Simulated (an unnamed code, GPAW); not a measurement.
# Optical spectrum of NbAuS3 (model structure), level by level

How far do the settings move the optical read-outs of NbAuS3 (model structure)? The structure is a model built here, which may or may not match a known phase. It was built so: All Ag replaced by Au and O replaced by S in the Pm-3m structure of NbAgO3. The cell is first relaxed with the unnamed code.

Main program and level: GPAW 26.7.0; DFT, revPBE, plane-wave PAW (GPAW data sets), scalar-relativistic, RPA, optical limit.

## Step 1: The starting structure

Symmetry: Pm-3m, No. 221, cubic system. The conventional cell has a = 4.795 Å, b = 4.795 Å, c = 4.795 Å, α = 90.00°, β = 90.00°, γ = 90.00°. Au has 12 S at 3.39 Å nearest. Nb has 6 S at 2.40 Å nearest. S has 2 Nb at 2.40 Å nearest. All Ag replaced by Au and O replaced by S in the Pm-3m structure of NbAgO3. Farther neighbours and most contacts between anions are not listed.

## Step 2: Relaxation

Spectra hang on bond lengths, so the cell is first brought to its minimum.

This step: DFT, revPBE, plane-wave PAW, default files, scalar-relativistic, relaxation (unnamed code).

input.yaml reads:

```yaml
crystal:
  lattice:
    - [4.7954484, 0.0, 0.0]
    - [0.0, 4.7954484, 0.0]
    - [0.0, 0.0, 4.7954484]
  atoms:
    - { symbol: Au, position: [0.5, 0.5, 0.5] }
    - { symbol: Nb, position: [0.0, 0.0, 0.0] }
    - { symbol: S, position: [0.0, 0.0, 0.5] }
    - { symbol: S, position: [0.0, 0.5, 0.0] }
    - { symbol: S, position: [0.5, 0.0, 0.0] }
kpoints:
  mp_grid: { grid: [5, 5, 5] }
scf:
  occupations: { method: fermi_dirac, width: 0.05 }
hamiltonian:
  xc: revpbe
output:
  forces: true
  stress: true
  write_density: true
  write_potential: true
  elf: true
  volumetric_format: npy
relax:
  f_tol: 0.02
  max_steps: 50
  cell: {}
```

Command:

```
$ dft run input.yaml --threads 1 --pin off --max-ram 4096MiB --backend cpu --events-out ev --progress --plain --runs-dir out
```

Numbers of over 12 decimals in the logs are rounded to 6 here.

Output:

```text
Engine: dft, aarch64-unknown-linux-gnu
Pseudopotentials: kind: paw
Pseudopotential: Au, paw, valence charge 19, recommended cutoff 420 eV (normal), Au.paw
Pseudopotential: Nb, paw, valence charge 13, recommended cutoff 420 eV (normal), Nb.paw
Pseudopotential: S, paw, valence charge 6, recommended cutoff 420 eV (normal), S.paw
Functional definition: revPBE
  parameter kappa = 1.245
[...]
F+E_penalty+E_count = -20430.18003991 eV   max|allowed force component| = 1.630e-29 eV/Å   (the final SCF, on the basis selected at the relaxed cell)
  cell:  # Å, volume = 112.5956 Å³
    - [4.828815, 0, 0.0]
    - [0, 4.828815, 0.0]
    - [0.0, 0.0, 4.828815]
  atoms:
    - { symbol: Au, position: [0.5, 0.5, 0.5] }
    - { symbol: Nb, position: [0, 0, 0] }
    - { symbol: S, position: [0, 0, 0.5] }
    - { symbol: S, position: [0, 0.5, 0] }
    - { symbol: S, position: [0.5, 0, 0] }
[key lines of the parts left out:]
SCF converged after 6 iterations
Free energy (F): -20430.180040 eV
Fermi energy:    8.102715 eV
P = ⅓ Tr σ = -0.0045 GPa (-0.045 kbar)
```

Run time: 8.5 s. Hardware: 1 thread of Arm Neoverse V2, shared host; peak memory 0.38 GiB.

Step by step:

```tsv
step	energy less that of the first step (eV)	largest force component (eV/Å)	pressure (GPa)	volume (Å³)
1	0.0000	0.0000	1.72	110.28
2	-0.0118	0.0000	-0.11	112.75
3	-0.0119	0.0000	0.00	112.60
4*	-0.0122	0.0000	0.00	112.60
```

Relaxation steps marked * repeat the geometry before them on a plane-wave basis chosen anew for their cell, so energy and pressure can jump there.

The run keeps the 48 symmetry operations that it works with, so distortions that break them were not tested.

```tsv
conventional cell, symmetrised	before	after	change
a (Å)	4.795	4.829	+0.7 %
b (Å)	4.795	4.829	+0.7 %
c (Å)	4.795	4.829	+0.7 %
volume (Å³/atom)	22.06	22.52	+2.1 %
```

Final coordinates:

```
Au Nb S
1.0
     4.82881    0.00000    0.00000
     0.00000    4.82881    0.00000
     0.00000    0.00000    4.82881
Au Nb S
1 1 3
Direct
  0.50000 0.50000 0.50000
  0.00000 0.00000 0.00000
  0.00000 0.00000 0.50000
  0.00000 0.50000 0.00000
  0.50000 0.00000 0.00000
```

The relaxation ends with a pressure of 0.00 GPa.

## Step 3: Ground state

First the ground state: is it a metal or has it a gap?

This step: DFT, revPBE, plane-wave PAW (GPAW data sets), scalar-relativistic, ground state (GPAW 26.7.0).

gs.py reads:

```python
from ase import Atoms
from ase.dft.bandgap import bandgap
from gpaw import GPAW, PW, FermiDirac

atoms = Atoms(['Au', 'Nb', 'S', 'S', 'S'],
              cell=[[4.82881452, 0.00000000, 0.00000000],
                    [0.00000000, 4.82881452, 0.00000000],
                    [0.00000000, 0.00000000, 4.82881452]],
              scaled_positions=[[0.50000000, 0.50000000, 0.50000000],
                                [0.00000000, 1.00000000, 1.00000000],
                                [1.00000000, 0.00000000, 0.50000000],
                                [0.00000000, 0.50000000, 0.00000000],
                                [0.50000000, 0.00000000, 1.00000000]],
              pbc=[True, True, True])
atoms.calc = GPAW(mode=PW(450), xc='revPBE', kpts={'size': (5, 5, 5), 'gamma': True},
                  occupations=FermiDirac(0.05), maxiter=150, txt='gs.txt')
print('energy (eV)', atoms.get_potential_energy())
print('Fermi level (eV)', atoms.calc.get_fermi_level())
print('valence electrons', atoms.calc.get_number_of_electrons())
print('gap (eV)', bandgap(atoms.calc, output=None)[0])
print('direct gap (eV)', bandgap(atoms.calc, direct=True, output=None)[0])
atoms.calc.write('gs.gpw')
```

Command:

```
$ OMP_NUM_THREADS=1 python gs.py
```

Output:

```text
__  _  _
 | _ |_)|_||  |
 |__||  | ||/\| - 26.7.0

Versions:
  Python: 3.12.14
  ASE:    3.29.0
  Numpy:  2.5.5
  Scipy:  1.18.1
  Libxc:  7.0.0

Input parameters:
  mode=PW(ecut=450.000000),
  kpts=MonkhorstPack(size=(5, 5, 5), gamma=True),
  maxiter=150,
  occupations=Occupations(name='fermi-dirac', width=0.05, fixmagmom=False),
  xc=XC(name='revPBE')

Diagonalizing LCAO Hamiltonian
Converting LCAO to pw mode
[...]
| band index |      eig [eV] | occ [0-2] |
|          0 |       -50.723 |     2.000 |
|        ... |               |           |
|         17 |         3.891 |     2.000 |
|         18 |         4.432 |     2.000 |
[...]
|         28 |        12.460 |     0.000 |
|         29 |        12.460 |     0.000 |

No gap
No difference between direct/indirect transitions

--- standard output ---
energy (eV) -24.025998
Fermi level (eV) 5.083787
valence electrons 42.0
gap (eV) 0.0
direct gap (eV) 0.0
[key lines of the parts left out:]
Converged in 11 steps
Free energy:     -24.044141
dipole moment: (-48.724318, -48.724318, -48.724318)  # |e|*Ang
```

This step gave:

```
energy       : -24.03 eV
Fermi energy : 5.084 eV
electrons    : 42
```

There are states at the Fermi level within the smearing, so the occupations stay smeared and the carriers get a Drude term.

## Step 4: Bands for the response

The response needs many more empty bands than the density does.

This step: DFT, revPBE, plane-wave PAW (GPAW data sets), scalar-relativistic, bands at fixed density (GPAW 26.7.0).

nscf.py reads:

```python
from ase.dft.bandgap import bandgap
from gpaw import GPAW, FermiDirac

calc = GPAW('gs.gpw').fixed_density(kpts={'size': (8, 8, 8), 'gamma': True}, nbands=65, convergence={'bands': 59},
                                    occupations=FermiDirac(0.05), txt='nscf.txt')
print('gap (eV)', bandgap(calc, output=None)[0])
print('direct gap (eV)', bandgap(calc, direct=True, output=None)[0])
print('top band over the Fermi level (eV)', min(calc.get_eigenvalues(kpt=k)[58] for k in range(len(calc.get_ibz_k_points()))) - calc.get_fermi_level())
calc.write('full.gpw', mode='all')
```

Command:

```
$ OMP_NUM_THREADS=1 python nscf.py
```

Output:

```text
Diagonalizing LCAO Hamiltonian
Converting LCAO to pw mode
convergence criteria:
- Maximum integral of absolute [eigenst]ate change: 4e-08 eV^2 / valence electron
maximum number of iterations: 150

SCF iterations
|iter     |      energy | eigst |  dens |
|iter:   1||             | +3.17 |       |
|iter:   2||             | +2.02 |       |
|iter:   3||             | +0.93 |       |
[...]
|iter:  13||             | -6.54 |       |
|iter:  14||             | -7.16 |       |
|iter:  15||             | -7.86c|       |
SCF steps: 15
  __  _  _
 | _ |_)|_||  |
 |__||  | ||/\| - 26.7.0

Versions:
  Python: 3.12.14
  ASE:    3.29.0
  Numpy:  2.5.5
  Scipy:  1.18.1
  Libxc:  7.0.0

Input parameters:
  mode=PW(ecut=450.000000),
  convergence={'bands': 59},
  gpts=array([24, 24, 24]),
  kpts=MonkhorstPack(size=(8, 8, 8), gamma=True),
  maxiter=150,
  nbands=65,
  occupations=Occupations(name='fermi-dirac', width=0.05, fixmagmom=False),
  parallel={},
  xc=XC(name='revPBE')

--- standard output ---
gap (eV) 0.0
direct gap (eV) 0.0
top band over the Fermi level (eV) 21.898232
```

## Step 5: Dielectric function, RPA

Transitions between filled and empty bands, summed over the zone, give the optical response, so mesh, band count and broadening shape it.

The induced potential is part of this response.

This step: DFT, revPBE, plane-wave PAW (GPAW data sets), scalar-relativistic, RPA, optical limit (GPAW 26.7.0).

df.py reads:

```python
from gpaw.response.df import DielectricFunction

df = DielectricFunction('full.gpw', frequencies={'type': 'nonlinear', 'domega0': 0.03, 'omega2': 8},
                        ecut=50,
                        eta=0.2,
                        nbands=59,
                        rate=0.1,
                        txt='df.txt')
for direction in ['x']:
    df.get_dielectric_function(xc='RPA', direction=direction, filename=f'df_{direction}.csv')
```

Command:

```
$ OMP_NUM_THREADS=1 python df.py
```

Output:

```text
Using integrator: PointIntegrator
NonLinearFrequencyDescriptor(from 0.000 to 79.533 eV, 519 points)
Nonperiodic BCs:  [False False False]
Using integrator: PointIntegrator
NonLinearFrequencyDescriptor(from 0.000 to 79.533 eV, 519 points)
Nonperiodic BCs:  [False False False]
Using integrator: PointIntegrator

Calculating chi0 body with:
    Ground state adapter containing:
    Number of spins: 1
    Number of kpoints: 512
    Number of irreducible kpoints: 35
    Number of completely occupied states: 18
    Number of partially occupied states: 25

[...]
Integral kind: spectral function wings

Calculating drude chi0 with:
    Number of frequency points:519
    Plasma frequency decay rate: 0.1 eV

    Ground state adapter containing:
    Number of spins: 1
    Number of kpoints: 512
    Number of irreducible kpoints: 35
    Number of completely occupied states: 18
    Number of partially occupied states: 25

Symmetries of q_c:
    Direct symmetries (Uq -> q): 48
    Indirect symmetries (TUq -> q): 0
In total 48 allowed symmetries.

35 groups of equivalent kpoints. 93.1640625% reduction.

Integral kind: intraband
Plasma frequency:
[[3.-0.j 0.+0.j 0.+0.j]
 [0.+0.j 3.-0.j 0.+0.j]
 [0.+0.j 0.+0.j 3.-0.j]]
```

Sum at mesh points, not converged in k. Table of Im ε, E ∥ x by photon energy; read off at these points:

```tsv
photon energy (eV)	Im ε, E ∥ x
0.50	42.6
1.00	25.0
1.50	13.5
2.00	14.1
2.21	14.8
2.50	11.3
3.00	6.42
3.50	4.51
4.00	5.12
4.50	5.04
5.00	3.90
5.50	4.12
6.00	4.83
6.50	3.65
7.00	3.51
7.50	3.70
8.00	3.05
8.50	2.40
9.00	2.58
9.50	2.31
10.00	1.78
10.50	1.54
11.00	1.30
11.50	1.39
12.00	1.24
12.50	1.27
13.00	1.24
13.50	1.20
14.00	1.17
14.50	1.21
15.00	1.18
15.50	1.11
16.00	1.08
16.50	0.984
17.00	0.837
17.50	0.766
18.00	0.784
18.50	0.780
19.00	0.745
19.50	0.664
20.00	0.675
20.50	0.709
21.00	0.598
21.50	0.543
```

The Im ε, E ∥ x has a distinct peak at 2.21 eV. 

## Step 6: Local-field cutoff, 15 eV

The size of the dielectric matrix is changed.

df.py, as its differences from that of step 5:

```diff
@@ -3,3 +3,3 @@
 df = DielectricFunction('full.gpw', frequencies={'type': 'nonlinear', 'domega0': 0.03, 'omega2': 8},
-                        ecut=50,
+                        ecut=15,
                         eta=0.2,
```

Command:

```
$ OMP_NUM_THREADS=1 python df.py
```

Output:

```text
Using integrator: PointIntegrator
NonLinearFrequencyDescriptor(from 0.000 to 79.533 eV, 519 points)
Nonperiodic BCs:  [False False False]
Using integrator: PointIntegrator
NonLinearFrequencyDescriptor(from 0.000 to 79.533 eV, 519 points)
Nonperiodic BCs:  [False False False]
Using integrator: PointIntegrator

Calculating chi0 body with:
    Ground state adapter containing:
    Number of spins: 1
    Number of kpoints: 512
    Number of irreducible kpoints: 35
    Number of completely occupied states: 18
    Number of partially occupied states: 25

[...]
Integral kind: spectral function wings

Calculating drude chi0 with:
    Number of frequency points:519
    Plasma frequency decay rate: 0.1 eV

    Ground state adapter containing:
    Number of spins: 1
    Number of kpoints: 512
    Number of irreducible kpoints: 35
    Number of completely occupied states: 18
    Number of partially occupied states: 25

Symmetries of q_c:
    Direct symmetries (Uq -> q): 48
    Indirect symmetries (TUq -> q): 0
In total 48 allowed symmetries.

35 groups of equivalent kpoints. 93.1640625% reduction.

Integral kind: intraband
Plasma frequency:
[[3.-0.j 0.+0.j 0.+0.j]
 [0.+0.j 3.-0.j 0.+0.j]
 [0.+0.j 0.+0.j 3.-0.j]]
```

The local-field cutoff is low, so local fields may not be converged.

The runs together. Im ε against photon energy; read off at these points:

```tsv
photon energy (eV)	base run	local-field cutoff, 15 eV
0.50	42.6	42.8
1.00	25.0	25.3
1.50	13.5	13.8
2.00	14.1	14.5
2.21	14.8	15.2
2.50	11.3	11.5
3.00	6.42	6.64
3.50	4.51	4.66
4.00	5.12	5.24
4.50	5.04	5.16
5.00	3.90	3.99
5.50	4.12	4.27
6.00	4.83	5.13
6.50	3.65	4.03
7.00	3.51	4.10
7.50	3.70	4.50
8.00	3.05	3.54
8.50	2.40	2.89
9.00	2.58	3.29
9.50	2.31	2.71
10.00	1.78	2.04
10.50	1.54	1.79
11.00	1.30	1.67
11.50	1.39	1.90
12.00	1.24	1.67
12.50	1.27	1.77
13.00	1.24	1.72
13.50	1.20	1.63
14.00	1.17	1.62
14.50	1.21	1.50
15.00	1.18	1.37
15.50	1.11	1.27
16.00	1.08	1.19
16.50	0.984	0.928
17.00	0.837	0.835
17.50	0.766	0.742
18.00	0.784	0.730
18.50	0.780	0.661
19.00	0.745	0.536
19.50	0.664	0.421
20.00	0.675	0.401
20.50	0.709	0.302
21.00	0.598	0.280
21.50	0.543	0.286
```

## Step 7: ALDA kernel

ALDA on top of RPA lets exchange and correlation respond too.

This step: DFT, revPBE, plane-wave PAW (GPAW data sets), scalar-relativistic, linear-response TDDFT with the ALDA kernel, optical limit (GPAW 26.7.0).

df.py reads:

```python
from gpaw.response.df import DielectricFunction

df = DielectricFunction('full.gpw', frequencies={'type': 'nonlinear', 'domega0': 0.03, 'omega2': 8},
                        ecut=50,
                        eta=0.2,
                        nbands=59,
                        rate=0.1,
                        txt='df.txt')
for direction in ['x']:
    df.get_dielectric_function(xc='ALDA', direction=direction, filename=f'df_{direction}.csv')
```

Command:

```
$ OMP_NUM_THREADS=1 python df.py
```

Output:

```text
Using integrator: PointIntegrator
NonLinearFrequencyDescriptor(from 0.000 to 79.533 eV, 519 points)
Nonperiodic BCs:  [False False False]
Using integrator: PointIntegrator
NonLinearFrequencyDescriptor(from 0.000 to 79.533 eV, 519 points)
Nonperiodic BCs:  [False False False]
Using integrator: PointIntegrator

Calculating chi0 body with:
    Ground state adapter containing:
    Number of spins: 1
    Number of kpoints: 512
    Number of irreducible kpoints: 35
    Number of completely occupied states: 18
    Number of partially occupied states: 25

[...]
Integral kind: spectral function wings

Calculating drude chi0 with:
    Number of frequency points:519
    Plasma frequency decay rate: 0.1 eV

    Ground state adapter containing:
    Number of spins: 1
    Number of kpoints: 512
    Number of irreducible kpoints: 35
    Number of completely occupied states: 18
    Number of partially occupied states: 25

Symmetries of q_c:
    Direct symmetries (Uq -> q): 48
    Indirect symmetries (TUq -> q): 0
In total 48 allowed symmetries.

35 groups of equivalent kpoints. 93.1640625% reduction.

Integral kind: intraband
Plasma frequency:
[[3.-0.j 0.+0.j 0.+0.j]
 [0.+0.j 3.-0.j 0.+0.j]
 [0.+0.j 0.+0.j 3.-0.j]]
```

The runs together. Im ε against photon energy; read off at these points:

```tsv
photon energy (eV)	base run	ALDA kernel
0.50	42.6	42.7
1.00	25.0	25.1
1.50	13.5	13.6
2.00	14.1	14.2
2.21	14.8	14.9
2.50	11.3	11.3
3.00	6.42	6.48
3.50	4.51	4.56
4.00	5.12	5.16
4.50	5.04	5.07
5.00	3.90	3.90
5.50	4.12	4.15
6.00	4.83	4.86
6.50	3.65	3.72
7.00	3.51	3.64
7.50	3.70	3.88
8.00	3.05	3.16
8.50	2.40	2.54
9.00	2.58	2.80
9.50	2.31	2.44
10.00	1.78	1.84
10.50	1.54	1.60
11.00	1.30	1.39
11.50	1.39	1.52
12.00	1.24	1.36
12.50	1.27	1.40
13.00	1.24	1.39
13.50	1.20	1.33
14.00	1.17	1.33
14.50	1.21	1.33
15.00	1.18	1.29
15.50	1.11	1.22
16.00	1.08	1.18
16.50	0.984	1.04
17.00	0.837	0.916
17.50	0.766	0.849
18.00	0.784	0.867
18.50	0.780	0.835
19.00	0.745	0.778
19.50	0.664	0.699
20.00	0.675	0.719
20.50	0.709	0.644
21.00	0.598	0.534
21.50	0.543	0.504
```

The Im ε (base run) has a distinct peak at 2.21 eV. 

[end of part 1 of 2]

[Machine, clock and banner lines and Python warnings are left out of the logs.]

[Logs are printed without paths, hosts, clocks, repeated set-up lines and the standing remarks that a program may print on its own settings, such as how far it seeks lower states.]

[Hosts, paths, dates, database ids (printed as entryN), source tags and the programs' standing remarks are cut or masked in the printed files.]
